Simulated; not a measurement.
# Charge state +1 of B_i (4-fold void) in BP (F-43m), part 2 of 2

Wanted: the geometry of B_i (4-fold void) at charge +1 in BP (F-43m), and the states that it brings. We take a cell of 54 host atoms with 1 B put in.

Plane-wave PAW DFT, r2SCAN; relaxation and single points of a defect supercell at fixed charge in a uniform background.

So far: Starting point; Relaxing the atoms, r2SCAN.

## Step 3: Single point on the relaxed structure

Level of this step: plane-wave PAW DFT, r2SCAN; single point of a charged defect supercell on the structure relaxed with r2SCAN; PAW set soft_1.

This run also reports how far each state near the gap is spread.

File qp1.point/input.yaml:

```yaml
crystal:
  checkpoint: "../qp1.relax.run"
  host: checkpoint
total_charge: 1
basis:
  ecutwfc: 500
  xc_grid: 2
hamiltonian:
  xc: r2scan
  pseudopotentials: { kind: paw, paw: { folder: soft_1 } }
kpoints:
  mp_grid: { grid: [2, 2, 2], shift: [0.5, 0.5, 0.5] }
scf:
  occupations: { method: fixed }
  max_iter: 100
output:
  forces: true
  eigenvalues: true
  charged_corrections:
    epsilon: 9.31
    static_epsilon: 9.42
    defect_position: [0.75, 0.083333, 0.75]
  eigenstates: { localisation: true }
  populations: true
  band_densities: [{ bands: [v1, v1] }, { bands: [c1, c1] }]
  write_density: true
  write_potential: true
  volumetric_format: npy
checkpoint:
  read: "../qp1.relax.run"
  write: "../qp1.point.run"
  compress: false
  write_wavefunctions: false
  write_every: 100000
```

The run is started by

```console
$ dft run input.yaml --threads 4 --pin off --max-ram 7536MiB --backend cpu --events-out ev --progress --plain --runs-dir out
```

Numbers of over 12 decimals in the logs are rounded to 6 here.

The log of the run:

```text
[...]
crystal.checkpoint: the structure is that of <dir>, a `relax` run, at its step 6: its result, under r2scan at a charge of 1 e; 55 atoms read, 0 with a starting moment; crystal.structure_sha256 for this input is
[...]
Crystal: 55 atoms, lattice volume = 630.129 Å³
Basis set: ecut = 500 eV, 16049 PW (Γ), exchange–correlation on 144×144×144 points (8 copies of the dense FFT grid, shifted against one another)
Bands: 164, of which v1, the nominal top of the filled ones, is band 109 counted from 1 (108 counted from 0)
Symmetry: 1 space group operations
[...]
k-points: 4 of 8 (time reversal used)
[...]
SCF iter   1: F=—  HF=-24910.620415 eV  |F-HF|=—  |Δ(HF+E_count)|=         —  Δρ=1.74e-6  dr2=1.71e-8  dr2_τ=1.97e-10  ethr=2.48e-11  ⟨swp⟩=3.0  Hψ=1528  notcnv=0
[...]
SCF iter   2: F=-24910.620415 eV  HF=-24910.620415 eV  |F-HF|=2.51e-9  |Δ(HF+E_count)|=   4.22e-9  Δρ=1.10e-6  dr2=7.02e-9  dr2_τ=7.67e-11  ethr=7.84e-12  ⟨swp⟩=8.5  Hψ=3040  notcnv=0
SCF 1 converged in 2 iterations: F = -24910.620415 eV  dr2 = 7.02e-9
[...]
SCF converged after 2 iterations
Free energy (F): -24910.620415 eV
[...]
Internal energy: -24910.620415 eV  (E = F + TS)
E sigma→0 (E₀):  -24910.620415 eV
Fermi energy:    9.958613 eV
[...]
--- Forces (eV/Å), atoms counted from 1 ---
  atom   1  B      0.00120113    -0.00097322    -0.00290660
  atom   2  P      0.00162294     0.00042219     0.00692312
  [... 2 atoms left out ...]
  atom   5  B      0.00336131    -0.00619552    -0.00889812
  [... 16 atoms left out ...]
  atom  22  P     -0.00229278     0.00193084     0.01145840
  [... 1 atom left out ...]
  atom  24  P      0.00124863     0.00847269     0.01841949
  [... 11 atoms left out ...]
  atom  36  P     -0.00673512     0.00592934     0.00539197
  atom  37  B     -0.00180644    -0.00506074    -0.00661624
  [... 3 atoms left out ...]
  atom  41  B      0.00069009    -0.00410531    -0.00809046
  [... 5 atoms left out ...]
  atom  47  B     -0.00498993     0.00054279    -0.01337572
  [... 4 atoms left out ...]
  atom  52  P     -0.00011517     0.00386726     0.00158284
  [... 1 atom left out ...]
  atom  54  P      0.00196616     0.00334227     0.00807921
  atom  55  B      0.00332927    -0.00623261    -0.00252501
  max |Σ_I F_I| component: 2.68e-3 eV/Å
--- Charged-cell corrections in eV (Makov–Payne, q = +1.000 e, ε = 9.310 of the electrons, 9.420 with the ions) ---
[...]
E_corr1          = +0.260537  (monopole, q²α_M/2εL)
  F Makov-Payne    = n/a  (the rows are of the electrons' constant alone; dft place-levels tells what screens the charge)
[...]
--- Band table (eV) ---
[...]
[... further k-points left out ...]
--- Löwdin populations: 55 sites ---
  site symbol       q [e]
     0      B      3.6311
     1      P      4.2771
  [... 2 atoms left out ...]
     4      B      3.5821
  [... 16 atoms left out ...]
    21      P      4.2167
  [... 1 atom left out ...]
    23      P      4.2114
  [... 11 atoms left out ...]
    35      P      4.2164
    36      B      3.5828
  [... 3 atoms left out ...]
    40      B      3.5797
  [... 5 atoms left out ...]
    46      B      3.5827
  [... 4 atoms left out ...]
    51      P      4.2153
  [... 1 atom left out ...]
    53      P      4.2101
    54      B      3.0623
  spilling = 0.008742 (of n_electrons = 218.000000)
--- Band densities, each state counted as filled ---
  window                                       electrons  max residual (eV)  cut levels
  bands: [v1, v1]                               2.000000             3.3e-9           0
  bands: [c1, c1]                               2.000000             2.2e-5           0
```

It took 26 s on 4 threads of Intel Xeon Platinum 8375C at 2.90GHz (Ice Lake), shared host; peak memory 2.6 GiB.

States next to the filling edge at the first k-point, on the run's own zero (eigenstates.tsv). The participation number counts the atoms that a state is spread over, of 55; bands count from 0.

```csv
spin,band,energy (eV),occupation,participation,largest share on,share
both,103,8.137,2.00,53.3,B43,0.02
both,104,8.140,2.00,53.3,B11,0.02
both,105,8.322,2.00,53.3,B41,0.02
both,106,9.098,2.00,53.5,B15,0.02
both,107,9.101,2.00,53.5,B31,0.02
both,108,9.314,2.00,15.4,B55,0.21
both,109,11.030,0.00,25.8,B55,0.12
both,110,11.094,0.00,50.5,P54,0.04
both,111,11.097,0.00,50.8,P24,0.05
both,112,11.281,0.00,47.3,B55,0.04
both,113,11.423,0.00,36.6,B55,0.07
```

Under r2SCAN at the first k-point of a 2×2×2 shifted mesh, the highest filled state is spread over 15 of 55 atoms, and the lowest empty one, 1.72 eV above it, is spread over 26 of 55 atoms.

Löwdin populations of the atoms near the centre, and their excess over far atoms of the same element, which can also hold differences between inequivalent host sites (the log counts sites from 0):

```
atom  distance from the centre (Å)  electrons  excess
 B55                          0.01      3.062  -0.564
 B41                          1.91      3.580  -0.047
 B37                          1.92      3.583  -0.044
 B47                          1.93      3.583  -0.044
  B5                          1.93      3.582  -0.044
 P36                          2.33      4.216  -0.065
 P24                          2.33      4.211  -0.070
 P54                          2.34      4.210  -0.071
```

Smooth density of the highest filled band in the ac plane at fractional y = 0.083, through the centre, with atoms of B within 0.45 Å of it.

Ten steps, logarithmic in the rise over the least value, from '_' (0.00 Å⁻³) to '@' (0.13 Å⁻³), each cell a mean:
```
__......________________..::--====++====--::..________
______....______________..::::::::..::::::::::..______
________..______________..::::....==++++--....::..____
________________________..::::..--##%%%%%%**--..::..__
________________________..::--..==##@@@@@@@@##--..::::
::______________________..::--::::##@@@@@@@@@@**::::--
--..______________..______..--==::==%%@@@@@@@@##--::==
==--..____....____....______::====--++%%@@@@@@##==::==
++==..__......____........____::====--==**####**--::++
++==::..::....________..........--====--::------..::==
==--::::::::..____________..::....::--==--::::..::--==
--::....::::..______________..::..__..::------::::::--
..........::..________________....______..::::::::....
______........__________________....__________________
________......__________________......________________
__________________..______________......______________
______________________________________________________
______________________________________________________
............________........::........________________
..............______......::::::....____________..____
____..........________......::::..________________..__
______........____________..........________________..
..______......__________....::------::..____________..
....______....__________..::--==++++==--::..__________
```
Columns run along a (9.6 Å), rows up along c (9.6 Å). Atoms in or near the plane, at fractional coordinates: B at (0.75, 0.75).

Smooth density of the lowest empty band in the ac plane at fractional y = 0.083, through the centre, with atoms of B within 0.45 Å of it.

Ten steps, logarithmic in the rise over the least value, from '0' (0.000 Å⁻³) to '9' (0.069 Å⁻³), each cell a mean:
```
432222223433211123444332123
333333322344333333444444222
123344321234444344445555431
112344431123444445556665542
112334431113344446767765543
322233332112334457898876544
432223333222234557899765444
432222333332113566789865444
443221223443322456677655433
343332212344433245655444432
123333211233444323454444321
012334321123344431234444421
001233321012334432123344431
100123332101223443222234432
210001233211112344321123343
321000133321001234321111234
332100123332111123332211123
233222112233322112333333322
223333211123333222233444332
112344320012334321223444432
111233321001233332122334432
111123321000123333222223332
211112232210011344322112333
321111233321000134443211234
```
Columns run along a (9.6 Å), rows up along c (9.6 Å). Atoms in or near the plane, at fractional coordinates: B at (0.75, 0.75).

Valence density in the ac plane at fractional y = 0.083, through the centre, with atoms of B within 0.45 Å of it. It is the smooth field of the valence electrons, not physical close to the nuclei.

Values in e/Å³, 13 rows by 16 columns, each cell a mean:
```
0.58 0.24 0.12 0.22 0.56 0.67 0.32 0.13 0.15 0.41 0.70 0.44 0.16 0.12 0.29 0.66
0.27 0.21 0.15 0.15 0.20 0.27 0.23 0.15 0.13 0.20 0.43 0.50 0.27 0.14 0.15 0.22
0.07 0.07 0.10 0.16 0.15 0.09 0.07 0.08 0.13 0.19 0.38 0.59 0.50 0.28 0.17 0.12
0.15 0.05 0.08 0.24 0.39 0.23 0.07 0.06 0.17 0.37 0.47 0.59 0.53 0.57 0.43 0.35
0.50 0.17 0.10 0.25 0.64 0.65 0.26 0.11 0.16 0.48 0.72 0.51 0.39 0.37 0.47 0.71
0.40 0.24 0.14 0.16 0.29 0.42 0.31 0.17 0.14 0.23 0.39 0.35 0.21 0.16 0.20 0.34
0.11 0.10 0.11 0.15 0.14 0.11 0.10 0.11 0.14 0.14 0.11 0.10 0.10 0.12 0.14 0.12
0.10 0.05 0.08 0.21 0.27 0.14 0.05 0.06 0.16 0.28 0.19 0.07 0.05 0.11 0.25 0.23
0.39 0.12 0.09 0.27 0.62 0.53 0.18 0.08 0.18 0.51 0.63 0.27 0.09 0.12 0.38 0.67
0.54 0.26 0.14 0.19 0.42 0.58 0.34 0.16 0.15 0.32 0.57 0.44 0.20 0.14 0.24 0.52
0.18 0.15 0.14 0.14 0.15 0.17 0.16 0.14 0.14 0.15 0.16 0.17 0.14 0.14 0.15 0.16
0.08 0.05 0.09 0.18 0.19 0.10 0.05 0.07 0.14 0.20 0.13 0.06 0.05 0.11 0.20 0.17
0.26 0.08 0.09 0.27 0.53 0.36 0.11 0.07 0.18 0.45 0.44 0.17 0.06 0.12 0.36 0.54
```
Columns run along a (9.6 Å), rows up along c (9.6 Å). Atoms in or near the plane, at fractional coordinates: B at (0.75, 0.75).

From the caveats of place-levels on the r2SCAN run of this state at a 2×2×2 shifted mesh, each cut to its opening words:

- charge +1: it parts from the run at its places by a charge that spreads by about 2.3 Å along one vector (1.4 Å or more is wide), by its potential at epsilon 9.31, taken [...]

## Step 4: What came out

```json
{"charge": "+1", "total moment": "none, the run has no spin polarisation", "energy gained in the first finished relaxation of this state as set up": "1.84 eV, from the start as set up", "largest displacement from the places given at the start": "0.07 Å", "neighbours of B55": "B 1.92, B 1.92, B 1.92, B 1.93, P 2.33, P 2.33, P 2.34, P 2.34, P 2.34, P 2.34 Å", "highest filled state at the first k-point": "spread over 15 of 55 atoms", "lowest empty state at the first k-point": "1.72 eV above it, spread over 26 of 55 atoms"}
```

At charge +1 the cell relaxes by 1.84 eV from its start (a figure that depends in part on that start) in its first finished relaxation; after the last one (r2SCAN) atoms stand up to 0.07 Å from the places given at the start; at the first k-point the highest filled state is spread over 15 of 55 atoms and the lowest empty one lies 1.72 eV above it. place-levels (r2SCAN) holds charge +1 at 0 μB, and puts (+2/+1) at 0.00 eV (with band filling) and (+1/0) at 0.55 eV above the valence top, with a gap of 1.41 eV. The energy fell by 1.838 eV from the randomly displaced start; against the sites as typed, P52 ends farthest off, by 0.07 Å, once the mean shift is taken out. Against a neutral run at the same places, place-levels reads the difference in charge as wide (2.33 Å where it is widest against the cell, wide from 1.36 Å); the carrier so read can be that of either run. Keep in mind: r2SCAN makes the gap too small and tends to spread out bound carriers.

[Logs are printed without paths, hosts, clocks, repeated set-up lines and the standing remarks that a program may print on its own settings, such as how far it seeks lower states.]

[Hosts, paths, dates, database ids (printed as entryN), source tags and the programs' standing remarks are cut or masked in the printed files.]

[A defect's name tells the site on which it was built; relaxed atoms can leave that site.]

[For some hosts the program warned that the k-mesh of the response run may be too coarse for force constants and the static dielectric constant; such warnings are not shown here.]
